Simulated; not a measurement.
# CuSiO3: parallel and opposed starts, part 2 of 3

Wanted: the moments of CuSiO3 and the energy of each order that was tried.

Plane-wave spin-polarised DFT; first run at PBE with U = 6 eV on Cu d; each input names its own settings.

So far, largest site moment (μB): step 2 (start 1: ferro ++) 0.705; step 3 (start 2: antiferro q=(0,0,1/2) +−+−) 0.705; step 4 (start 3: antiferro q=(0,1/2,1/2) +−+−) 0.699.

### 5. Start 4: antiferro q=(0,1/2,1/2) +−−+

Level of this step: PBE with U = 6 eV on Cu d; plane-wave spin-polarised DFT, collinear, default PAW files, self-consistent single point.

The density is converged from the given moments; the state reached depends on that start.

To compare like with like, the orbital state of the lowest run so far is carried over.

The cell is doubled to 20 atoms to hold this order.

Input file input.yaml:

```yaml
crystal:
  lattice:
    - [8.958139, 0.0, 0.0]
    - [0.0, 5.720506, 0.0]
    - [0.0, 2.860253, 4.918236]
  atoms:
    - { symbol: Si, position: [0.75, 0.8110705, 0.877859] }
    - { symbol: Si, position: [0.75, 0.3110705, 0.877859] }
    - { symbol: Si, position: [0.25, 0.1889295, 0.122141] }
    - { symbol: Si, position: [0.25, 0.6889295, 0.122141] }
    - { symbol: Cu, position: [0.5, 0.75, 0.5], spin: 1.0 }
    - { symbol: Cu, position: [0.5, 0.25, 0.5], spin: -1.0 }
    - { symbol: Cu, position: [0.0, 0.75, 0.5], spin: -1.0 }
    - { symbol: Cu, position: [0.0, 0.25, 0.5], spin: 1.0 }
    - { symbol: O, position: [0.597254, 0.9021715, 0.695657] }
    - { symbol: O, position: [0.597254, 0.4021715, 0.695657] }
    - { symbol: O, position: [0.402746, 0.0978285, 0.304343] }
    - { symbol: O, position: [0.402746, 0.5978285, 0.304343] }
    - { symbol: O, position: [0.902746, 0.9021715, 0.695657] }
    - { symbol: O, position: [0.902746, 0.4021715, 0.695657] }
    - { symbol: O, position: [0.097254, 0.0978285, 0.304343] }
    - { symbol: O, position: [0.097254, 0.5978285, 0.304343] }
    - { symbol: O, position: [0.25, 0.527384, 0.945232] }
    - { symbol: O, position: [0.25, 0.027384, 0.945232] }
    - { symbol: O, position: [0.75, 0.972616, 0.054768] }
    - { symbol: O, position: [0.75, 0.472616, 0.054768] }
magnetization:
  spin_polarized: true
kpoints:
  mp_grid: { grid: [4, 6, 6] }
hamiltonian:
  xc: pbe
  hubbard:
    occupation_matrices:
      a2_more:
        matrix:
          - [0.9968, -0.0018, 0.0, -0.0016, 0.0]
          - [-0.0018, 0.9906, 0.0, -0.0051, 0.0]
          - [0.0, 0.0, 0.9937, 0.0, 0.0028]
          - [-0.0016, -0.0051, 0.0, 0.9939, 0.0]
          - [0.0, 0.0, 0.0028, 0.0, 0.9948]
      a2_less:
        matrix:
          - [0.9971, -0.0021, 0.0, -0.0018, 0.0]
          - [-0.0021, 0.9897, 0.0, -0.0058, 0.0]
          - [0.0, 0.0, 0.6467, 0.0, 0.3301]
          - [-0.0018, -0.0058, 0.0, 0.9936, 0.0]
          - [0.0, 0.0, 0.3301, 0.0, 0.687]
      a3_more:
        matrix:
          - [0.9968, 0.0018, 0.0, -0.0016, 0.0]
          - [0.0018, 0.9906, 0.0, 0.0051, 0.0]
          - [0.0, 0.0, 0.9937, 0.0, -0.0028]
          - [-0.0016, 0.0051, 0.0, 0.9939, 0.0]
          - [0.0, 0.0, -0.0028, 0.0, 0.9948]
      a3_less:
        matrix:
          - [0.9971, 0.0021, 0.0, -0.0018, 0.0]
          - [0.0021, 0.9897, 0.0, 0.0058, 0.0]
          - [0.0, 0.0, 0.6467, 0.0, -0.3301]
          - [-0.0018, 0.0058, 0.0, 0.9936, 0.0]
          - [0.0, 0.0, -0.3301, 0.0, 0.687]
    sites:
      - { site: 4, l: d, u_eff: 6.0, starting_ns: [{ spin: up, occupation_matrix: a2_more }, { spin: down, occupation_matrix: a2_less }] }
      - { site: 5, l: d, u_eff: 6.0, starting_ns: [{ spin: up, occupation_matrix: a2_less }, { spin: down, occupation_matrix: a2_more }] }
      - { site: 6, l: d, u_eff: 6.0, starting_ns: [{ spin: up, occupation_matrix: a3_less }, { spin: down, occupation_matrix: a3_more }] }
      - { site: 7, l: d, u_eff: 6.0, starting_ns: [{ spin: up, occupation_matrix: a3_more }, { spin: down, occupation_matrix: a3_less }] }
scf:
  occupations: { method: fermi_dirac, width: 0.02 }
  lower_state_search: "off"
checkpoint:
  write: ground.run
  compress: false
  write_wavefunctions: false
  write_every: 100000
```

Started as:

```sh
dft run input.yaml --threads 4 --pin off --max-ram 15360MiB --backend cpu --events-out ev --progress --plain --runs-dir out
```

Numbers of over 12 decimals in the logs are rounded to 6 here.

Log:

```text
[...]
Crystal: 20 atoms, lattice volume = 252.035 Å³
Basis set: ecut = 420 eV, 4965 PW (Γ)
Bands: 104, of which v1, the nominal top of the filled ones, is band 82 counted from 1 (81 counted from 0)
Symmetry: 8 space group operations
[...]
k-points: 39 of 144
[...]
Starting moments: Σ|m| = 4 μB on 4 of 20 sites
[...]
Free energy (F): -35856.300361 eV
[...]
Internal energy: -35856.300361 eV  (E = F + TS)
E sigma→0 (E₀):  -35856.300361 eV
Fermi energy:    6.047705 eV
[...]
--- Specified on-site occupations, and those of the state reported ---
  electrons in the specified blocks: 37.1356 specified, 37.1391 found
[...]
Occupation matrices written to <dir>
[key lines of the parts left out:]
SCF converged after 15 iterations
Magnetization: 0.0000 μB (82.0000 up, 82.0000 down)
```

Wall time 31 s (4 threads of Arm Neoverse V1, shared host); peak memory 2 GiB; 2 min of CPU time.

The run ends antiferromagnetic, with moments up to 0.697 μB, 1.48 meV an atom below the first run in free energy.

### 6. Start 5: antiferro q=(0,1/2,0) +−−+

To compare like with like, the orbital state of the lowest run so far is carried over.

This order needs a doubled cell of 20 atoms.

This run holds the same structure in another cell (c 5.689 → 4.918 Å, α 59.8 → 90.0°).

Input file input.yaml:

```yaml
crystal:
  lattice:
    - [8.958139, 0.0, 0.0]
    - [0.0, 5.720506, 0.0]
    - [0.0, 0.0, 4.918236]
  atoms:
    - { symbol: Si, position: [0.75, 0.25, 0.877859] }
    - { symbol: Si, position: [0.75, 0.75, 0.877859] }
    - { symbol: Si, position: [0.25, 0.25, 0.122141] }
    - { symbol: Si, position: [0.25, 0.75, 0.122141] }
    - { symbol: Cu, position: [0.5, 0.0, 0.5], spin: 1.0 }
    - { symbol: Cu, position: [0.5, 0.5, 0.5], spin: -1.0 }
    - { symbol: Cu, position: [0.0, 0.0, 0.5], spin: -1.0 }
    - { symbol: Cu, position: [0.0, 0.5, 0.5], spin: 1.0 }
    - { symbol: O, position: [0.597254, 0.25, 0.695657] }
    - { symbol: O, position: [0.597254, 0.75, 0.695657] }
    - { symbol: O, position: [0.402746, 0.25, 0.304343] }
    - { symbol: O, position: [0.402746, 0.75, 0.304343] }
    - { symbol: O, position: [0.902746, 0.25, 0.695657] }
    - { symbol: O, position: [0.902746, 0.75, 0.695657] }
    - { symbol: O, position: [0.097254, 0.25, 0.304343] }
    - { symbol: O, position: [0.097254, 0.75, 0.304343] }
    - { symbol: O, position: [0.25, 0.0, 0.945232] }
    - { symbol: O, position: [0.25, 0.5, 0.945232] }
    - { symbol: O, position: [0.75, 0.0, 0.054768] }
    - { symbol: O, position: [0.75, 0.5, 0.054768] }
magnetization:
  spin_polarized: true
kpoints:
  mp_grid: { grid: [4, 5, 6] }
hamiltonian:
  xc: pbe
  hubbard:
    occupation_matrices:
      a2_more:
        matrix:
          - [0.9968, -0.0018, 0.0, -0.0016, 0.0]
          - [-0.0018, 0.9905, 0.0, -0.0051, 0.0]
          - [0.0, 0.0, 0.9935, 0.0, 0.0029]
          - [-0.0016, -0.0051, 0.0, 0.9939, 0.0]
          - [0.0, 0.0, 0.0029, 0.0, 0.9948]
      a2_less:
        matrix:
          - [0.9971, -0.0021, 0.0, -0.0018, 0.0]
          - [-0.0021, 0.9898, 0.0, -0.0058, 0.0]
          - [0.0, 0.0, 0.6466, 0.0, 0.3296]
          - [-0.0018, -0.0058, 0.0, 0.9936, 0.0]
          - [0.0, 0.0, 0.3296, 0.0, 0.688]
      a3_more:
        matrix:
          - [0.9968, 0.0018, 0.0, -0.0016, 0.0]
          - [0.0018, 0.9905, 0.0, 0.0051, 0.0]
          - [0.0, 0.0, 0.9935, 0.0, -0.0029]
          - [-0.0016, 0.0051, 0.0, 0.9939, 0.0]
          - [0.0, 0.0, -0.0029, 0.0, 0.9948]
      a3_less:
        matrix:
          - [0.9971, 0.0021, 0.0, -0.0018, 0.0]
          - [0.0021, 0.9898, 0.0, 0.0058, 0.0]
          - [0.0, 0.0, 0.6466, 0.0, -0.3296]
          - [-0.0018, 0.0058, 0.0, 0.9936, 0.0]
          - [0.0, 0.0, -0.3296, 0.0, 0.688]
    sites:
      - { site: 4, l: d, u_eff: 6.0, starting_ns: [{ spin: up, occupation_matrix: a2_more }, { spin: down, occupation_matrix: a2_less }] }
      - { site: 5, l: d, u_eff: 6.0, starting_ns: [{ spin: up, occupation_matrix: a2_less }, { spin: down, occupation_matrix: a2_more }] }
      - { site: 6, l: d, u_eff: 6.0, starting_ns: [{ spin: up, occupation_matrix: a3_less }, { spin: down, occupation_matrix: a3_more }] }
      - { site: 7, l: d, u_eff: 6.0, starting_ns: [{ spin: up, occupation_matrix: a3_more }, { spin: down, occupation_matrix: a3_less }] }
scf:
  occupations: { method: fermi_dirac, width: 0.02 }
  lower_state_search: "off"
checkpoint:
  write: ground.run
  compress: false
  write_wavefunctions: false
  write_every: 100000
```

Log:

```text
[...]
Crystal: 20 atoms, lattice volume = 252.035 Å³
Basis set: ecut = 420 eV, 4959 PW (Γ)
Bands: 104, of which v1, the nominal top of the filled ones, is band 82 counted from 1 (81 counted from 0)
Symmetry: 8 space group operations
[...]
k-points: 36 of 120
[...]
Starting moments: Σ|m| = 4 μB on 4 of 20 sites
[...]
Free energy (F): -35856.300697 eV
[...]
Internal energy: -35856.300697 eV  (E = F + TS)
E sigma→0 (E₀):  -35856.300697 eV
Fermi energy:    6.048414 eV
[...]
--- Specified on-site occupations, and those of the state reported ---
  electrons in the specified blocks: 37.1384 specified, 37.1392 found
[...]
Occupation matrices written to <dir>
[key lines of the parts left out:]
SCF converged after 15 iterations
Magnetization: 0.0000 μB (82.0000 up, 82.0000 down)
```

It took 27 s on 4 threads; peak memory 1.9 GiB; 1.8 min of CPU time.

The run ends antiferromagnetic, with moments up to 0.697 μB, 1.50 meV an atom below the first run in free energy.

### 7. Start 6: antiferro q=(0,1/2,1/2) +−−+

The same order again, its shells started from the orbital state of the lowest run.

Input file input.yaml:

```yaml
crystal:
  lattice:
    - [8.958139, 0.0, 0.0]
    - [0.0, 5.720506, 0.0]
    - [0.0, 2.860253, 4.918236]
  atoms:
    - { symbol: Si, position: [0.75, 0.8110705, 0.877859] }
    - { symbol: Si, position: [0.75, 0.3110705, 0.877859] }
    - { symbol: Si, position: [0.25, 0.1889295, 0.122141] }
    - { symbol: Si, position: [0.25, 0.6889295, 0.122141] }
    - { symbol: Cu, position: [0.5, 0.75, 0.5], spin: 1.0 }
    - { symbol: Cu, position: [0.5, 0.25, 0.5], spin: -1.0 }
    - { symbol: Cu, position: [0.0, 0.75, 0.5], spin: -1.0 }
    - { symbol: Cu, position: [0.0, 0.25, 0.5], spin: 1.0 }
    - { symbol: O, position: [0.597254, 0.9021715, 0.695657] }
    - { symbol: O, position: [0.597254, 0.4021715, 0.695657] }
    - { symbol: O, position: [0.402746, 0.0978285, 0.304343] }
    - { symbol: O, position: [0.402746, 0.5978285, 0.304343] }
    - { symbol: O, position: [0.902746, 0.9021715, 0.695657] }
    - { symbol: O, position: [0.902746, 0.4021715, 0.695657] }
    - { symbol: O, position: [0.097254, 0.0978285, 0.304343] }
    - { symbol: O, position: [0.097254, 0.5978285, 0.304343] }
    - { symbol: O, position: [0.25, 0.527384, 0.945232] }
    - { symbol: O, position: [0.25, 0.027384, 0.945232] }
    - { symbol: O, position: [0.75, 0.972616, 0.054768] }
    - { symbol: O, position: [0.75, 0.472616, 0.054768] }
magnetization:
  spin_polarized: true
kpoints:
  mp_grid: { grid: [4, 6, 6] }
hamiltonian:
  xc: pbe
  hubbard:
    occupation_matrices:
      a2_more:
        matrix:
          - [0.9968, -0.0018, 0.0, -0.0016, 0.0]
          - [-0.0018, 0.9906, 0.0, -0.0051, 0.0]
          - [0.0, 0.0, 0.9935, 0.0, 0.0029]
          - [-0.0016, -0.0051, 0.0, 0.9939, 0.0]
          - [0.0, 0.0, 0.0029, 0.0, 0.9948]
      a2_less:
        matrix:
          - [0.9971, -0.0021, 0.0, -0.0018, 0.0]
          - [-0.0021, 0.9897, 0.0, -0.0058, 0.0]
          - [0.0, 0.0, 0.6466, 0.0, 0.3296]
          - [-0.0018, -0.0058, 0.0, 0.9936, 0.0]
          - [0.0, 0.0, 0.3296, 0.0, 0.688]
      a3_more:
        matrix:
          - [0.9968, 0.0018, 0.0, -0.0016, 0.0]
          - [0.0018, 0.9906, 0.0, 0.0051, 0.0]
          - [0.0, 0.0, 0.9935, 0.0, -0.0029]
          - [-0.0016, 0.0051, 0.0, 0.9939, 0.0]
          - [0.0, 0.0, -0.0029, 0.0, 0.9948]
      a3_less:
        matrix:
          - [0.9971, 0.0021, 0.0, -0.0018, 0.0]
          - [0.0021, 0.9897, 0.0, 0.0058, 0.0]
          - [0.0, 0.0, 0.6466, 0.0, -0.3296]
          - [-0.0018, 0.0058, 0.0, 0.9936, 0.0]
          - [0.0, 0.0, -0.3296, 0.0, 0.688]
    sites:
      - { site: 4, l: d, u_eff: 6.0, starting_ns: [{ spin: up, occupation_matrix: a2_more }, { spin: down, occupation_matrix: a2_less }] }
      - { site: 5, l: d, u_eff: 6.0, starting_ns: [{ spin: up, occupation_matrix: a2_less }, { spin: down, occupation_matrix: a2_more }] }
      - { site: 6, l: d, u_eff: 6.0, starting_ns: [{ spin: up, occupation_matrix: a3_less }, { spin: down, occupation_matrix: a3_more }] }
      - { site: 7, l: d, u_eff: 6.0, starting_ns: [{ spin: up, occupation_matrix: a3_more }, { spin: down, occupation_matrix: a3_less }] }
scf:
  occupations: { method: fermi_dirac, width: 0.02 }
  lower_state_search: "off"
checkpoint:
  write: ground.run
  compress: false
  write_wavefunctions: false
  write_every: 100000
```

Log:

```text
[...]
Crystal: 20 atoms, lattice volume = 252.035 Å³
Basis set: ecut = 420 eV, 4965 PW (Γ)
Bands: 104, of which v1, the nominal top of the filled ones, is band 82 counted from 1 (81 counted from 0)
Symmetry: 8 space group operations
[...]
k-points: 39 of 144
[...]
Starting moments: Σ|m| = 4 μB on 4 of 20 sites
[...]
Free energy (F): -35856.300361 eV
[...]
Internal energy: -35856.300361 eV  (E = F + TS)
E sigma→0 (E₀):  -35856.300361 eV
Fermi energy:    6.047705 eV
[...]
--- Specified on-site occupations, and those of the state reported ---
  electrons in the specified blocks: 37.1384 specified, 37.1391 found
[...]
Occupation matrices written to <dir>
[key lines of the parts left out:]
SCF converged after 15 iterations
Magnetization: 0.0000 μB (82.0000 up, 82.0000 down)
```

The job ended after 31 s (4 threads; peak memory 2 GiB; 2 min of CPU time).

The run ends antiferromagnetic, with moments up to 0.697 μB, 1.48 meV an atom below the first run in free energy.

It ends on the same state as the earlier run of this order.

### 8. Start 7: antiferro q=(0,1/2,1/2) +−+−

The same order again, its shells started from the orbital state of the lowest run.

input.yaml: that of step 7 with these lines changed.

```diff
@@ -12,4 +12,4 @@
     - { symbol: Cu, position: [0.5, 0.25, 0.5], spin: -1.0 }
-    - { symbol: Cu, position: [0.0, 0.75, 0.5], spin: -1.0 }
-    - { symbol: Cu, position: [0.0, 0.25, 0.5], spin: 1.0 }
+    - { symbol: Cu, position: [0.0, 0.75, 0.5], spin: 1.0 }
+    - { symbol: Cu, position: [0.0, 0.25, 0.5], spin: -1.0 }
     - { symbol: O, position: [0.597254, 0.9021715, 0.695657] }
@@ -65,4 +65,4 @@
       - { site: 5, l: d, u_eff: 6.0, starting_ns: [{ spin: up, occupation_matrix: a2_less }, { spin: down, occupation_matrix: a2_more }] }
-      - { site: 6, l: d, u_eff: 6.0, starting_ns: [{ spin: up, occupation_matrix: a3_less }, { spin: down, occupation_matrix: a3_more }] }
-      - { site: 7, l: d, u_eff: 6.0, starting_ns: [{ spin: up, occupation_matrix: a3_more }, { spin: down, occupation_matrix: a3_less }] }
+      - { site: 6, l: d, u_eff: 6.0, starting_ns: [{ spin: up, occupation_matrix: a3_more }, { spin: down, occupation_matrix: a3_less }] }
+      - { site: 7, l: d, u_eff: 6.0, starting_ns: [{ spin: up, occupation_matrix: a3_less }, { spin: down, occupation_matrix: a3_more }] }
 scf:
```

Log:

```text
[...]
Crystal: 20 atoms, lattice volume = 252.035 Å³
Basis set: ecut = 420 eV, 4965 PW (Γ)
Bands: 104, of which v1, the nominal top of the filled ones, is band 82 counted from 1 (81 counted from 0)
Symmetry: 8 space group operations
[...]
k-points: 39 of 144
[...]
Starting moments: Σ|m| = 4 μB on 4 of 20 sites
[...]
Free energy (F): -35856.292784 eV
[...]
Internal energy: -35856.292784 eV  (E = F + TS)
E sigma→0 (E₀):  -35856.292784 eV
Fermi energy:    6.002665 eV
[...]
--- Specified on-site occupations, and those of the state reported ---
  electrons in the specified blocks: 37.1384 specified, 37.1361 found
[...]
Occupation matrices written to <dir>
[key lines of the parts left out:]
SCF converged after 15 iterations
Magnetization: 0.0000 μB (82.0000 up, 82.0000 down)
```

Wall time 31 s (4 threads); peak memory 2 GiB.

The run ends antiferromagnetic, with moments up to 0.699 μB, 1.11 meV an atom below the first run in free energy.

It ends on the same state as the earlier run of this order.

### 9. Run 8 (ferro ++)

An open shell under U can end in several orbital states, so this order is run again from the occupation matrices of the lowest run so far.

Input file input.yaml:

```yaml
crystal:
  lattice:
    - [8.958139, 0.0, 0.0]
    - [0.0, 2.860253, 0.0]
    - [0.0, 0.0, 4.918236]
  atoms:
    - { symbol: Si, position: [0.75, 0.5, 0.877859] }
    - { symbol: Si, position: [0.25, 0.5, 0.122141] }
    - { symbol: Cu, position: [0.5, 0.0, 0.5], spin: 1.0 }
    - { symbol: Cu, position: [0.0, 0.0, 0.5], spin: 1.0 }
    - { symbol: O, position: [0.597254, 0.5, 0.695657] }
    - { symbol: O, position: [0.402746, 0.5, 0.304343] }
    - { symbol: O, position: [0.902746, 0.5, 0.695657] }
    - { symbol: O, position: [0.097254, 0.5, 0.304343] }
    - { symbol: O, position: [0.25, 0.0, 0.945232] }
    - { symbol: O, position: [0.75, 0.0, 0.054768] }
magnetization:
  spin_polarized: true
kpoints:
  mp_grid: { grid: [4, 10, 6] }
hamiltonian:
  xc: pbe
  hubbard:
    occupation_matrices:
      a2_more:
        matrix:
          - [0.9968, -0.0018, 0.0, -0.0016, 0.0]
          - [-0.0018, 0.9906, 0.0, -0.0051, 0.0]
          - [0.0, 0.0, 0.9935, 0.0, 0.0029]
          - [-0.0016, -0.0051, 0.0, 0.9939, 0.0]
          - [0.0, 0.0, 0.0029, 0.0, 0.9948]
      a2_less:
        matrix:
          - [0.9971, -0.0021, 0.0, -0.0018, 0.0]
          - [-0.0021, 0.9897, 0.0, -0.0058, 0.0]
          - [0.0, 0.0, 0.6466, 0.0, 0.3296]
          - [-0.0018, -0.0058, 0.0, 0.9936, 0.0]
          - [0.0, 0.0, 0.3296, 0.0, 0.688]
      a3_more:
        matrix:
          - [0.9968, 0.0018, 0.0, -0.0016, 0.0]
          - [0.0018, 0.9906, 0.0, 0.0051, 0.0]
          - [0.0, 0.0, 0.9935, 0.0, -0.0029]
          - [-0.0016, 0.0051, 0.0, 0.9939, 0.0]
          - [0.0, 0.0, -0.0029, 0.0, 0.9948]
      a3_less:
        matrix:
          - [0.9971, 0.0021, 0.0, -0.0018, 0.0]
          - [0.0021, 0.9897, 0.0, 0.0058, 0.0]
          - [0.0, 0.0, 0.6466, 0.0, -0.3296]
          - [-0.0018, 0.0058, 0.0, 0.9936, 0.0]
          - [0.0, 0.0, -0.3296, 0.0, 0.688]
    sites:
      - { site: 2, l: d, u_eff: 6.0, starting_ns: [{ spin: up, occupation_matrix: a2_more }, { spin: down, occupation_matrix: a2_less }] }
      - { site: 3, l: d, u_eff: 6.0, starting_ns: [{ spin: up, occupation_matrix: a3_more }, { spin: down, occupation_matrix: a3_less }] }
scf:
  occupations: { method: fermi_dirac, width: 0.02 }
  lower_state_search: "off"
checkpoint:
  write: ground.run
  compress: false
  write_wavefunctions: false
  write_every: 100000
```

Log:

```text
[...]
Crystal: 10 atoms, lattice volume = 126.018 Å³
Basis set: ecut = 420 eV, 2493 PW (Γ)
Bands: 52, of which v1, the nominal top of the filled ones, is band 41 counted from 1 (40 counted from 0)
Symmetry: 8 space group operations
[...]
k-points: 72 of 240
[...]
Starting moments: Σ|m| = 2 μB on 2 of 10 sites
[...]
Free energy (F): -17928.135336 eV
[...]
Internal energy: -17928.135336 eV  (E = F + TS)
E sigma→0 (E₀):  -17928.135336 eV
Fermi energy:    6.276355 eV
[...]
--- Specified on-site occupations, and those of the state reported ---
  electrons in the specified blocks: 18.5692 specified, 18.5583 found
[...]
Occupation matrices written to <dir>
[key lines of the parts left out:]
SCF converged after 15 iterations
Magnetization: 2.0000 μB (42.0000 up, 40.0000 down)
```

It took 21 s on 4 threads; peak memory 1 GiB.

The run ends ferromagnetic, with moments up to 0.705 μB.

It ends on the same state as the earlier run of this order.

[end of part 2 of 3]

[Logs and program files are shortened in this print: banners, set-up blocks, solver, clock and traceback lines can be left out without a mark of their own.]

[Logs are printed without paths, hosts, clocks, repeated set-up lines and the standing remarks that a program may print on its own settings, such as how far it seeks lower states.]

[Hosts, paths, dates, database ids (printed as entryN), source tags and the programs' standing remarks are cut or masked in the printed files.]

[Where a cell is said to come from a database of computed structures, the database is the Materials Project.]
